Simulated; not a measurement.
```cif
data_structure
_symmetry_space_group_name_H-M 'Pm-3m'
_symmetry_Int_Tables_number 221
_cell_length_a 4.4682
_cell_length_b 4.4682
_cell_length_c 4.4682
_cell_angle_alpha 90.000
_cell_angle_beta 90.000
_cell_angle_gamma 90.000
_cell_volume 89.20
loop_
_atom_site_label
_atom_site_type_symbol
_atom_site_symmetry_multiplicity
_atom_site_Wyckoff_symbol
_atom_site_fract_x
_atom_site_fract_y
_atom_site_fract_z
_atom_site_occupancy
Ir1 Ir 1 a 0.00000 0.00000 0.00000 1
Zn1 Zn 3 c 0.50000 0.50000 0.00000 1
P1 P 1 b 0.50000 0.50000 0.50000 1
```

Task: What reflectivity and colour does the program, LDA, independent particles, without spin-orbit coupling, line width 0.1 eV (Gaussian), carrier damping 0.1 eV give for this metal?

Result: Reflectivity along the first axis:

```csv
E (eV),R (%)
1.00,63.1
1.25,66.2
1.50,68.8
1.75,64.6
2.00,62.4
2.25,64.7
2.50,65.9
2.75,68.3
3.00,70.8
3.25,72.8
3.50,70.5
3.75,66.1
4.00,61.8
4.25,56.1
4.50,58.8
4.75,59.7
5.00,58.1
```

The colour is light grey: CIE x = 0.306, y = 0.322, luminous reflectivity 64 % under D65, from the mean over the axes. The mesh is 8×8×8, and the carriers' damping is typed.

Note: cells built here by substitution need not match a known phase.

Wall times of the underlying runs (Zn3PIr, 5 atoms, cutoff 420 eV), all on 2 threads of Arm Neoverse V2, shared host:

| run | level | k-mesh | dense mesh | wall time |
| --- | --- | --- | --- | --- |
| cell relaxation | PBE | 6×6×6 | – | 13 s |
| SCF and bands | PBE | 5×5×5 | – | 3.4 s |
| SCF and optical response | LDA | 7×7×7 | 8×8×8 | 92 s |

[Logs are printed without paths, hosts, clocks, repeated set-up lines and the standing remarks that a program may print on its own settings, such as how far it seeks lower states.]
